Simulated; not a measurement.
# What AlAu (Pm-3m) distorts into, part 2 of 2

Aim: this structure of AlAu (Pm-3m) is to be tested for unstable modes, and one is followed downhill.

DFT PBEsol, scalar-relativistic, plane waves, PAW; PAW set soft_1.

So far, highest frequency on the path or at a solved wavevector (cm⁻¹): step 2 (the dispersion) 283. Also lowest frequency on the path (cm⁻¹): step 2 -42.5.

### 6. Relaxing from the distorted cell

Starting from the lowest point found, all atoms and the cell are let go, so that strain and other modes of the same symmetry can join in.

Input file input.yaml:

```yaml
crystal:
  lattice:
    - [-3.1773803787, 0.0, 0.0]
    - [0.0, -3.1773803787, -3.1773803787]
    - [0.0, -3.1773803787, 3.1773803787]
  atoms:
    - { symbol: Al, position: [0.0, -0.0220307271, 0.0220307271] }
    - { symbol: Al, position: [0.0, 0.5220307271, 0.4779692729] }
    - { symbol: Au, position: [0.5, 0.0216175691, 0.5216175691] }
    - { symbol: Au, position: [0.5, 0.4783824309, -0.0216175691] }
kpoints:
  mp_grid: { grid: [14, 10, 10] }
hamiltonian:
  xc: pbesol
  pseudopotentials: { kind: paw, paw: { folder: soft_1 }, xc_functional: pbe }
scf:
  occupations: { method: methfessel_paxton, width: 0.2 }
output:
  forces: true
  stress: true
  eigenvalues: true
  write_density: true
  write_potential: true
  elf: true
  volumetric_format: npy
relax:
  adjacent_minimum: "off"
  f_tol: 0.002
  max_steps: 120
  cell: { stress_tol: 0.03 }
```

Run with:

```sh
$ dft run input.yaml --threads 4 --pin off --max-ram 10240MiB --backend cpu --events-out ev --progress --plain --runs-dir out
```

Numbers of over 12 decimals in the logs are rounded to 6 here.

Log:

```text
[...]
Crystal: 4 atoms, lattice volume = 64.156 Å³
Basis set: ecut = 420 eV, 1243 PW (Γ), exchange–correlation on 48×64×64 points (8 copies of the dense FFT grid, shifted against one another)
Bands: 27, of which v1, the nominal top of the filled ones, is band 22 counted from 1 (21 counted from 0)
Symmetry: 8 space group operations
[...]
k-points: 248 of 1400
[...]
SCF iter   1: F=—  HF=-27070.719368 eV  |F-HF|=—  |Δ(HF+E_count)|=         —  Δρ=1.13e-1  dr2=1.12e1  ethr=3.10e-3  ⟨swp⟩=4.7  Hψ=24837  notcnv=0
[...]
SCF iter   8: F=-27067.932651 eV  HF=-27067.932651 eV  |F-HF|=2.49e-9  |Δ(HF+E_count)|=   1.38e-8  S|Δr|=    0.00e0  Δρ=2.10e-6  dr2=4.56e-9  ethr=1.45e-10  ⟨swp⟩=5.1  Hψ=37029  notcnv=0
SCF 1 converged in 8 iterations: F = -27067.932651 eV  dr2 = 4.56e-9
[...]
relax step   1: F+E_penalty+E_count = -27067.93265069 eV  Δ(F+E_penalty+E_count) = +0.000e0 eV  max|allowed force component| = 5.068e-2 eV/Å  Δτ_max = 0.0000 Å  P = -0.118 GPa  Ω = 64.156 Å³  (8 SCF iters, dr2 threshold 1.00e-7 eV, accepted)
Crystal: 4 atoms, lattice volume = 63.946 Å³
Basis set: ecut = 420 eV, 1235 PW (Γ), exchange–correlation on 48×64×64 points (8 copies of the dense FFT grid, shifted against one another)
[...]
SCF iter   5: F=-27067.959571 eV  HF=-27067.959571 eV  |F-HF|=3.90e-9  |Δ(HF+E_count)|=   2.17e-6  S|Δr|=    0.00e0  Δρ=1.61e-5  dr2=9.83e-8  ethr=9.09e-10  ⟨swp⟩=6.9  Hψ=46150  notcnv=0
SCF 2 converged in 5 iterations: F = -27067.959571 eV  dr2 = 9.83e-8
relax step   2: F+E_penalty+E_count = -27067.95957127 eV  Δ(F+E_penalty+E_count) = -2.692e-2 eV  max|allowed force component| = 8.376e-2 eV/Å  Δτ_max = 0.0065 Å  P = +0.076 GPa  Ω = 63.946 Å³  energy of the carried Pulay correction = +5.278e-5 eV  (5 SCF iters, dr2 threshold 4.00e-7 eV, accepted)
Crystal: 4 atoms, lattice volume = 63.549 Å³
Basis set: ecut = 420 eV, 1245 PW (Γ), exchange–correlation on 48×64×64 points (8 copies of the dense FFT grid, shifted against one another)
[...]
SCF iter   6: F=-27067.947892 eV  HF=-27067.947892 eV  |F-HF|=1.44e-7  |Δ(HF+E_count)|=   1.21e-6  S|Δr|=    0.00e0  Δρ=2.07e-5  dr2=2.87e-7  ethr=9.09e-10  ⟨swp⟩=7.0  Hψ=46891  notcnv=0
SCF 3 converged in 6 iterations: F = -27067.947892 eV  dr2 = 2.87e-7
relax step   3: F+E_penalty+E_count = -27067.94789225 eV  Δ(F+E_penalty+E_count) = +1.168e-2 eV  max|allowed force component| = 7.108e-2 eV/Å  Δτ_max = 0.0625 Å  P = +0.834 GPa  Ω = 63.549 Å³  energy of the carried Pulay correction = +1.531e-4 eV  (6 SCF iters, dr2 threshold 4.00e-7 eV, rejected (line search))
[...]
relax step   4: F+E_penalty+E_count = -27067.97572440 eV  Δ(F+E_penalty+E_count) = -1.615e-2 eV  max|allowed force component| = 3.353e-2 eV/Å  Δτ_max = 0.0274 Å  P = -0.386 GPa  Ω = 64.124 Å³  energy of the carried Pulay correction = +8.000e-6 eV  (9 SCF iters, accepted)
[...]
relax step   5: F+E_penalty+E_count = -27067.97962979 eV  Δ(F+E_penalty+E_count) = -3.905e-3 eV  max|allowed force component| = 1.169e-1 eV/Å  Δτ_max = 0.0199 Å  P = -0.387 GPa  Ω = 64.140 Å³  energy of the carried Pulay correction = +3.958e-6 eV  (6 SCF iters, dr2 threshold 4.00e-7 eV, accepted)
[...]
relax step   6: F+E_penalty+E_count = -27067.98070185 eV  Δ(F+E_penalty+E_count) = -1.072e-3 eV  max|allowed force component| = 2.252e-2 eV/Å  Δτ_max = 0.0147 Å  P = +0.506 GPa  Ω = 63.688 Å³  energy of the carried Pulay correction = +1.180e-4 eV  (5 SCF iters, dr2 threshold 4.00e-7 eV, accepted)
[...]
relax step   7: F+E_penalty+E_count = -27067.98188772 eV  Δ(F+E_penalty+E_count) = -1.186e-3 eV  max|allowed force component| = 5.810e-3 eV/Å  Δτ_max = 0.0038 Å  P = -0.035 GPa  Ω = 63.960 Å³  energy of the carried Pulay correction = +4.930e-5 eV  (5 SCF iters, dr2 threshold 4.00e-7 eV, accepted)
[...]
relax step   8: F+E_penalty+E_count = -27067.98191842 eV  Δ(F+E_penalty+E_count) = -3.071e-5 eV  max|allowed force component| = 4.213e-3 eV/Å  Δτ_max = 0.0030 Å  P = +0.011 GPa  Ω = 63.939 Å³  energy of the carried Pulay correction = +5.456e-5 eV  (5 SCF iters, dr2 threshold 1.15e-8 eV, accepted)
[...]
relax step   9: F+E_penalty+E_count = -27067.98192637 eV  Δ(F+E_penalty+E_count) = -7.950e-6 eV  max|allowed force component| = 3.568e-4 eV/Å  Δτ_max = 0.0007 Å  P = -0.006 GPa  Ω = 63.947 Å³  energy of the carried Pulay correction = +5.264e-5 eV  (5 SCF iters, dr2 threshold 5.08e-9 eV, accepted)
Basis set: ecut = 420 eV, 1241 PW (Γ), exchange–correlation on 40×64×64 points (8 copies of the dense FFT grid, shifted against one another)
[...]
SCF iter   6: F=-27067.982199 eV  HF=-27067.982199 eV  |F-HF|=0.00e0  |Δ(HF+E_count)|=  3.64e-12  S|Δr|=    0.00e0  Δρ=5.45e-8  dr2=2.75e-12  ethr=1.00e-12  ⟨swp⟩=5.0  Hψ=27684  notcnv=0
SCF 10 converged in 6 iterations: F = -27067.982199 eV  dr2 = 2.75e-12
relax step  10: F+E_penalty+E_count = -27067.98219903 eV  Δ(F+E_penalty+E_count) = -2.727e-4 eV  max|allowed force component| = 6.230e-4 eV/Å  Δτ_max = 0.0000 Å  P = -0.005 GPa  Ω = 63.947 Å³  stress off target by 1.68e-2 GPa  SCF on the basis re-selected at this cell (its energy is not comparable with the rows above)  (6 SCF iters)
basis re-selected at this cell: Δ(F+E_penalty+E_count) = -2.727e-4 eV, ΔP = +0.002 GPa vs the last step (what re-selecting the basis moved, of the pressure what is left beyond the Pulay correction that the steps carried, after the strain that the cell walked since its last selection, with what the two solves' SCF thresholds leave and, on support functions, any second-order correction that the steps lacked; it is no measure of the basis error at this ecutwfc). The dense FFT grid was sized anew with the basis: this SCF ran on 20×32×32 points, the steps before it on 24×32×32, so part of this shift can come from that change (see relax.cell in the input reference). [rest of the remark cut]
SCF converged after 6 iterations
[...]
Free energy (F): -27067.982199 eV
[...]
Internal energy: -27067.982231 eV  (E = F + TS)
E sigma→0 (E₀):  -27067.982207 eV
Entropy (-TS):   0.000032 eV (0.008 meV/atom)
Fermi energy:    16.039424 eV
[...]
--- Forces (eV/Å), atoms counted from 1 ---
  atom   1  Al     0.00000000    -0.00000000     0.00025134
  atom   2  Al     0.00000000     0.00000000    -0.00025134
  atom   3  Au     0.00000000    -0.00062297     0.00000000
  atom   4  Au     0.00000000     0.00062297    -0.00000000
  max |Σ_I F_I| component: 1.08e-19 eV/Å
--- Stress (GPa, compression-positive) ---
        0.001650       0.000000       0.000000
        0.000000       0.001024      -0.000000
        0.000000      -0.000000      -0.016815
  P = ⅓ Tr σ = -0.0047 GPa (-0.047 kbar)
--- Band table (eV; the first three rows and the last of 248) ---
  k-point 0: bands = [... 18 lower, 11.6744, 11.8714, 12.3750, 13.9203, 16.2948, 18.1502, 18.4581, 20.7252, ... 1 higher]
  k-point 1: bands = [... 18 lower, 11.3665, 11.7389, 12.5011, 14.3561, 16.5327, 17.8717, 18.1821, 20.8390, ... 1 higher]
  k-point 2: bands = [... 18 lower, 11.2630, 11.3320, 13.0332, 14.8420, 17.1742, 17.4376, 17.6412, 21.1726, ... 1 higher]
  k-point 247: bands = [... 18 lower, 12.3997, 12.5796, 12.6535, 12.9061, 15.2742, 15.2789, 16.8545, 17.1847, ... 1 higher]
--- Relaxed structure (9 steps of the walk, 8 accepted, 1 SCFs on fresh bases) ---
  F+E_penalty+E_count = -27067.98219903 eV   max|allowed force component| = 6.230e-4 eV/Å   (the final SCF, on the basis selected at the relaxed cell)
  cell:  # Å, volume = 63.9466 Å³
    - [-2.982157, 0.0, 0.0]
    - [0.0, -3.281048, -3.267718]
    - [0.0, -3.281048, 3.267718]
  atoms:
    - { symbol: Al, position: [0.0, -0.026313, 0.026313] }
    - { symbol: Al, position: [0.0, 0.526313, 0.473687] }
    - { symbol: Au, position: [0.5, 0.025590, 0.525590] }
    - { symbol: Au, position: [0.5, 0.474410, -0.025590] }
```

It took 28 s on 4 threads of Intel Xeon 6975P-C (Granite Rapids), shared host; peak memory 0.67 GiB; 1.8 min of CPU time.

Relaxation path:

```csv
step,energy less that of the first step (eV),largest force component (eV/Å),pressure (GPa),volume (Å³)
1,0.0000,0.0507,-0.12,64.16
2,-0.0269,0.0838,0.08,63.95
3,-0.0152,0.0711,0.83,63.55
4,-0.0431,0.0335,-0.39,64.12
5,-0.0470,0.1169,-0.39,64.14
6,-0.0481,0.0225,0.51,63.69
7,-0.0492,0.0058,-0.04,63.96
8,-0.0493,0.0042,0.01,63.94
9,-0.0493,0.0004,-0.01,63.95
10*,-0.0495,0.0006,0.00,63.95
```

Relaxation steps marked * repeat the geometry before them on a plane-wave basis chosen anew for their cell, so energy and pressure can jump there. Relaxation step 3 was tried and not accepted.

The run keeps the 8 symmetry operations that it works with, so distortions that break them were not tested.

```csv
"conventional cell, symmetrised",before,after,change
a (Å),6.355,6.535,+2.8 %
b (Å),6.355,6.562,+3.3 %
c (Å),3.177,2.982,-6.1 %
volume (Å³/atom),16.04,15.99,-0.3 %
```

The atoms that moved most (Å, as changes of fractional coordinates times the final cell):

```csv
atom,dx,dy,dz,length
Al1,0.000,0.000,0.028,0.028
Al2,0.000,0.000,-0.028,0.028
Au4,0.000,0.026,0.000,0.026
Au3,0.000,-0.026,0.000,0.026
```

Numbers from this step:

| Item | Value |
| --- | --- |
| pressure | -0.004714 GPa |
| volume per atom | 15.99 Å³ |

ELF in the ab plane of the conventional cell at fractional z = 0.000, with atoms of Al within 0.2 Å of it. It is the smooth field of the valence electrons, not physical close to the nuclei.

Ten even steps from '0' (0.07) to '9' (0.49), each cell a mean:
```
346301178883010563
357722698898414864
346766986679867753
334555654456655543
345544443334444543
567766543345656765
789746854347755997
896102763357500499
872150453246114058
883010563346301178
898414864357722698
679867753346766986
456655543334555654
334444543345544443
345656765567766543
347755997789746854
357500499896102763
246114058872150453
```
Columns run along a (6.5 Å), rows up along b (6.6 Å), edges of the conventional cell, whose origin can differ from the input's. Atoms in or near the plane, at fractional coordinates: Al at (0.72, 0.00), Al at (0.22, 0.50), Al at (0.28, 0.00), Al at (0.78, 0.50).

Valence density in the ab plane of the conventional cell at fractional z = 0.000, with atoms of Al within 0.2 Å of it. It is the smooth field of the valence electrons, not physical close to the nuclei.

Ten even steps from '0' (0.05 e/Å³) to '9' (0.27 e/Å³), each cell a mean:
```
345410266564102554
556633576676435665
876655677777655677
986444578976544579
986434579986434579
876545579986545678
777555666666655677
665213654456522466
563001553345300256
564102554345410266
676435665556633576
777655677876655677
976544579986444578
986434579986434579
986545678876545579
666655677777555666
456522466665213654
345300256563001553
```
Columns run along a (6.5 Å), rows up along b (6.6 Å), edges of the conventional cell, whose origin can differ from the input's. Atoms in or near the plane, at fractional coordinates: Al at (0.72, 0.00), Al at (0.22, 0.50), Al at (0.28, 0.00), Al at (0.78, 0.50).

Electrostatic potential energy in the ab plane of the conventional cell at fractional z = 0.000, with atoms of Al within 0.2 Å of it. With pseudopotentials it is smooth inside the atoms' cores, unlike the true potential.

Ten even steps from '0' (0 eV) to '9' (19 eV), each cell a mean:
```
983068216740682169
986100047861000479
888643578886435788
888888888888888888
889888998889988988
888767888888766788
874102688987410268
850240279985023027
730894069983089306
740682169983068216
861000479986100047
886435788888643578
888888888888888888
889988988889888998
888766788888767888
987410268874102688
985023027850240279
983089306730894069
```
Columns run along a (6.5 Å; values clipped at the 3rd and 97th percentile), rows up along b (6.6 Å), edges of the conventional cell, whose origin can differ from the input's. Atoms in or near the plane, at fractional coordinates: Al at (0.72, 0.00), Al at (0.22, 0.50), Al at (0.28, 0.00), Al at (0.78, 0.50).

The distorted start has space group Cmmm; the relaxation ends in Cmmm.

### 7. The new phase in its own primitive cell

The relaxed structure is symmetrised, reduced to its primitive cell and relaxed tightly, as its phonons need.

input.yaml, the sections that differ from step 6:

```yaml
crystal:
  lattice:
    - [3.2677183668, -3.2810478923, 0.0]
    - [3.2677183668, 3.2810478923, 0.0]
    - [0.0, 0.0, 2.9821566167]
  atoms:
    - { symbol: Al, position: [0.7236874587, 0.7236874587, 0.0] }
    - { symbol: Al, position: [0.2763125413, 0.2763125413, 0.0] }
    - { symbol: Au, position: [0.2244095991, 0.7755904009, 0.5] }
    - { symbol: Au, position: [0.7755904009, 0.2244095991, 0.5] }
kpoints:
  mp_grid: { grid: [10, 10, 14] }
output:
  forces: true
  stress: true
  eigenvalues: true
relax:
  adjacent_minimum: "off"
  f_tol: 0.001
  max_steps: 60
  cell: { stress_tol: 0.01 }
# hamiltonian, scf: as in step 6
```

Log:

```text
[...]
Crystal: 4 atoms, lattice volume = 63.947 Å³
Basis set: ecut = 420 eV, 1241 PW (Γ), exchange–correlation on 64×64×40 points (8 copies of the dense FFT grid, shifted against one another)
Bands: 27, of which v1, the nominal top of the filled ones, is band 22 counted from 1 (21 counted from 0)
Symmetry: 8 space group operations
[...]
k-points: 248 of 1400
[...]
--- Relaxed structure (5 steps of the walk, 5 accepted, 1 SCFs on fresh bases) ---
[...]
cell:  # Å, volume = 63.9424 Å³
    - [3.265270, -3.281124, 0]
    - [3.265270, 3.281124, 0]
    - [0, 0, 2.984124]
  atoms:
    - { symbol: Al, position: [0.723656, 0.723656, 0] }
    - { symbol: Al, position: [0.276344, 0.276344, 0] }
    - { symbol: Au, position: [0.224357, 0.775643, 0.5] }
    - { symbol: Au, position: [0.775643, 0.224357, 0.5] }
[key lines of the parts left out:]
SCF converged after 5 iterations
Free energy (F): -27067.982202 eV
Fermi energy:    16.039975 eV
P = ⅓ Tr σ = 0.0003 GPa (0.003 kbar)
```

It took 15 s on 4 threads; peak memory 0.67 GiB.

Little changed from the start: no atom moved by 0.005 Å and no cell edge by 0.1 %.

Numbers from this step:

```yaml
pressure: 3.16e-4 GPa
```

The largest force component left is 0.24 meV/Å and the pressure is 0.000 GPa, within the tolerances set. The cell now holds 15.99 Å³/atom.

### 8. Modes of the new phase, k-mesh 10×10×14

A relaxed structure may still be a saddle point, so its zone-centre modes are computed. No field response is asked, since the mesh shows no gap.

input.yaml, the sections that differ from step 7:

```yaml
crystal:
  lattice:
    - [3.2652700912, -3.2811237999, 0.0]
    - [3.2652700912, 3.2811237999, 0.0]
    - [0.0, 0.0, 2.9841242005]
  atoms:
    - { symbol: Al, position: [0.7236555349, 0.7236555349, 0.0] }
    - { symbol: Al, position: [0.2763444651, 0.2763444651, 0.0] }
    - { symbol: Au, position: [0.224357314, 0.775642686, 0.5] }
    - { symbol: Au, position: [0.775642686, 0.224357314, 0.5] }
output:
  eigenvalues: true
phonons:
  method: dfpt
# kpoints, hamiltonian, scf: as in step 7
# relax: removed
```

Log:

```text
zone centre: on kpoints.mp_grid the ground state, and the responses unless they are solved on pairs of k-points, stand on 416 of the mesh's 1400 k-points, reduced under 2 symmetry operations, with k and −k counted as one. Each operation leaves every solved displacement unchanged or reverses it
[...]
Crystal: 4 atoms, lattice volume = 63.942 Å³
Basis set: ecut = 420 eV, 1237 PW (Γ), exchange–correlation on 64×64×40 points (8 copies of the dense FFT grid, shifted against one another)
Bands: 27, of which v1, the nominal top of the filled ones, is band 22 counted from 1 (21 counted from 0)
Symmetry: 8 space group operations
k-points: 416 of 1400 (irreducible under 2 space group operations, time reversal used)
[...]
SCF iter   1: F=—  HF=-27070.885295 eV  |F-HF|=—  |Δ(HF+E_count)|=         —  Δρ=1.15e-1  dr2=1.19e1  ethr=3.10e-3  ⟨swp⟩=4.8  Hψ=41795  notcnv=0
[...]
SCF iter  10: F=-27067.982202 eV  HF=-27067.982202 eV  |F-HF|=3.64e-12  |Δ(HF+E_count)|=  8.37e-11  S|Δr|=    0.00e0  Δρ=1.32e-7  dr2=8.33e-12  ethr=1.00e-12  ⟨swp⟩=6.3  Hψ=59817  notcnv=0
SCF 1 converged in 10 iterations: F = -27067.982202 eV  dr2 = 8.33e-12
[...]
DFPT response loops at Γ: preconditioner auto → Kerker (q_TF=auto, 2.564 Å⁻¹) (partly filled bands, converged f_vac=0.000); β = 1.00, the filter's whole step (`scf.mixing.beta` (0.50) is not read by the response loops under this deck's `scf.mixing.preconditioner`; to damp them name `kerker` or `kerker_dos`, under which they read `scf.mixing.beta`, and type it under 1.00, their step now; both keys bind the ground state too); Broyden in place of MSR1
SCF converged after 10 iterations
[...]
Free energy (F): -27067.982202 eV
[...]
Internal energy: -27067.982390 eV  (E = F + TS)
E sigma→0 (E₀):  -27067.982249 eV
Entropy (-TS):   0.000188 eV (0.047 meV/atom)
Fermi energy:    16.039975 eV
[...]
--- Band table (eV; the first three rows and the last of 416) ---
  k-point 0: bands = [... 18 lower, 11.6772, 11.8741, 12.3811, 13.9295, 16.3019, 18.1711, 18.4602, 20.7045, ... 1 higher]
  k-point 1: bands = [... 18 lower, 11.6989, 12.2414, 12.6791, 13.9742, 16.3021, 18.3312, 18.6018, 19.8125, ... 1 higher]
  k-point 2: bands = [... 18 lower, 11.7342, 12.9377, 13.3306, 14.1022, 16.2951, 18.2164, 18.7825, 19.0054, ... 1 higher]
  k-point 415: bands = [... 18 lower, 12.4028, 12.5776, 12.6545, 12.9028, 15.2648, 15.2752, 16.8504, 17.1874, ... 1 higher]
--- Phonons (Γ-DFPT): 6 representative perturbations + reference, on 416 of 1400 k-points (Σ response iterations 20) ---
  k mesh reduced under 2 symmetry operations, with k and −k counted as one. Each operation leaves every solved displacement unchanged or reverses it
  ASR residual: 5.718e-5 → 0.000e0 eV/Å²; symmetrization residual: 5.944e-6 eV/Å²
  ASR residual per site (eV/Å²): 2.64e-5 2.64e-5 5.72e-5 5.72e-5
  Γ frequencies (cm⁻¹): -56.38 -19.16 0.00 0.00 0.00 76.27 135.09 147.85 167.70 173.30 219.82 258.49
  non-analytic LO–TO correction: not included (Born effective charges unavailable; polar crystals: no LO–TO splitting at Γ)
```

Run time: 56 s. Hardware: 4 threads; peak memory 2 GiB; 3.4 min of CPU time.

This step gave:

| Quantity | Value |
| --- | --- |
| sum-rule residual before enforcement | 5.72e-5 eV/Å² |
| point group | mmm |
| highest optical mode at the zone centre (no LO-TO term) | 258.5 cm⁻¹ |
| lowest optical zone-centre mode | -56.38 cm⁻¹ |

Patterns of degenerate modes are one choice out of their space. The modes at Γ (shares of kinetic energy by element, %) (negative means imaginary):

```csv
mode,frequency (cm⁻¹),symmetry,Al %,Au %
1,-56.4,B1g,15,85
2,-19.2,B3g,0,100
3,0.0,acoustic,12,88
4,0.0,acoustic,12,88
5,0.0,acoustic,12,88
6,76.3,Ag,8,92
7,135.1,B1u,88,12
8,147.8,B2g,100,0
9,167.7,B3u,88,12
10,173.3,B2u,88,12
11,219.8,B1g,85,15
12,258.5,Ag,92,8
```

Displacements in mode 1 (-56.4 cm⁻¹), the largest set to 1:
```
Al1  0.00 -1.00  0.00
Al2  0.00  1.00  0.00
Au3  0.89  0.00  0.00
Au4 -0.89  0.00  0.00
```

Displacements in mode 7 (135.1 cm⁻¹), the largest set to 1:
```
Al1  0.00  0.00  1.00
Al2  0.00  0.00  1.00
Au3  0.00  0.00 -0.14
Au4  0.00  0.00 -0.14
```

Before it was imposed, the acoustic sum rule was missed by 5.7e-5 eV/Å². Small misses are needed for a sound result but don't prove that mesh and cutoff are converged. The lowest optical mode is imaginary, 56.4i cm⁻¹, so the energy falls along it.

### 9. Summary of results

- unstable mode of the parent: q = (0, -0.5, -0.5), 42i cm⁻¹
- depth at the lowest point sampled: 2.64 meV/atom
- largest atomic shift at that point: 0.14 Å
- space group reached (within 0.01 Å): Cmmm
- energy gained over the parent (first relaxation, on the mesh of the frozen mode): 15.0 meV/atom
- volume per atom, phase reached: 16.0 Å³
- lowest optical zone-centre mode, phase reached: -56.4 cm⁻¹
- highest optical mode at the zone centre (no LO-TO term), phase reached: 258 cm⁻¹

In words: Along this mode the structure falls into Cmmm, 15.0 meV/atom below the parent. At the parent's cell the well is 2.637 meV/atom deep on the steps tried, with its lowest point at a shift of 0.14 Å. Relaxing atoms and cell changes the gain by +12.39 meV/atom against the lowest step (energies at zero smearing). Most of the total comes from this relaxation. The new phase still has an imaginary mode at the zone centre of its cell, so it is a saddle point on the way to a lower structure. Of the 4 patterns followed to their end from this parent, this one ends 9.96 meV/atom above the lowest, P4/nmm. Each path keeps the symmetry of its pattern, so a lower phase may lie along a pattern not tried. With no gap, or one that is small against the smearing, the frequencies hang on the k mesh and the smearing, most of all near Kohn anomalies. Spin-orbit coupling is left out, which can matter for the heavy elements here. The PAW files were made for PBE and serve the other functionals too.

[Logs are printed without paths, hosts, clocks, repeated set-up lines and the standing remarks that a program may print on its own settings, such as how far it seeks lower states.]

[Hosts, paths, dates, database ids (printed as entryN), source tags and the programs' standing remarks are cut or masked in the printed files.]
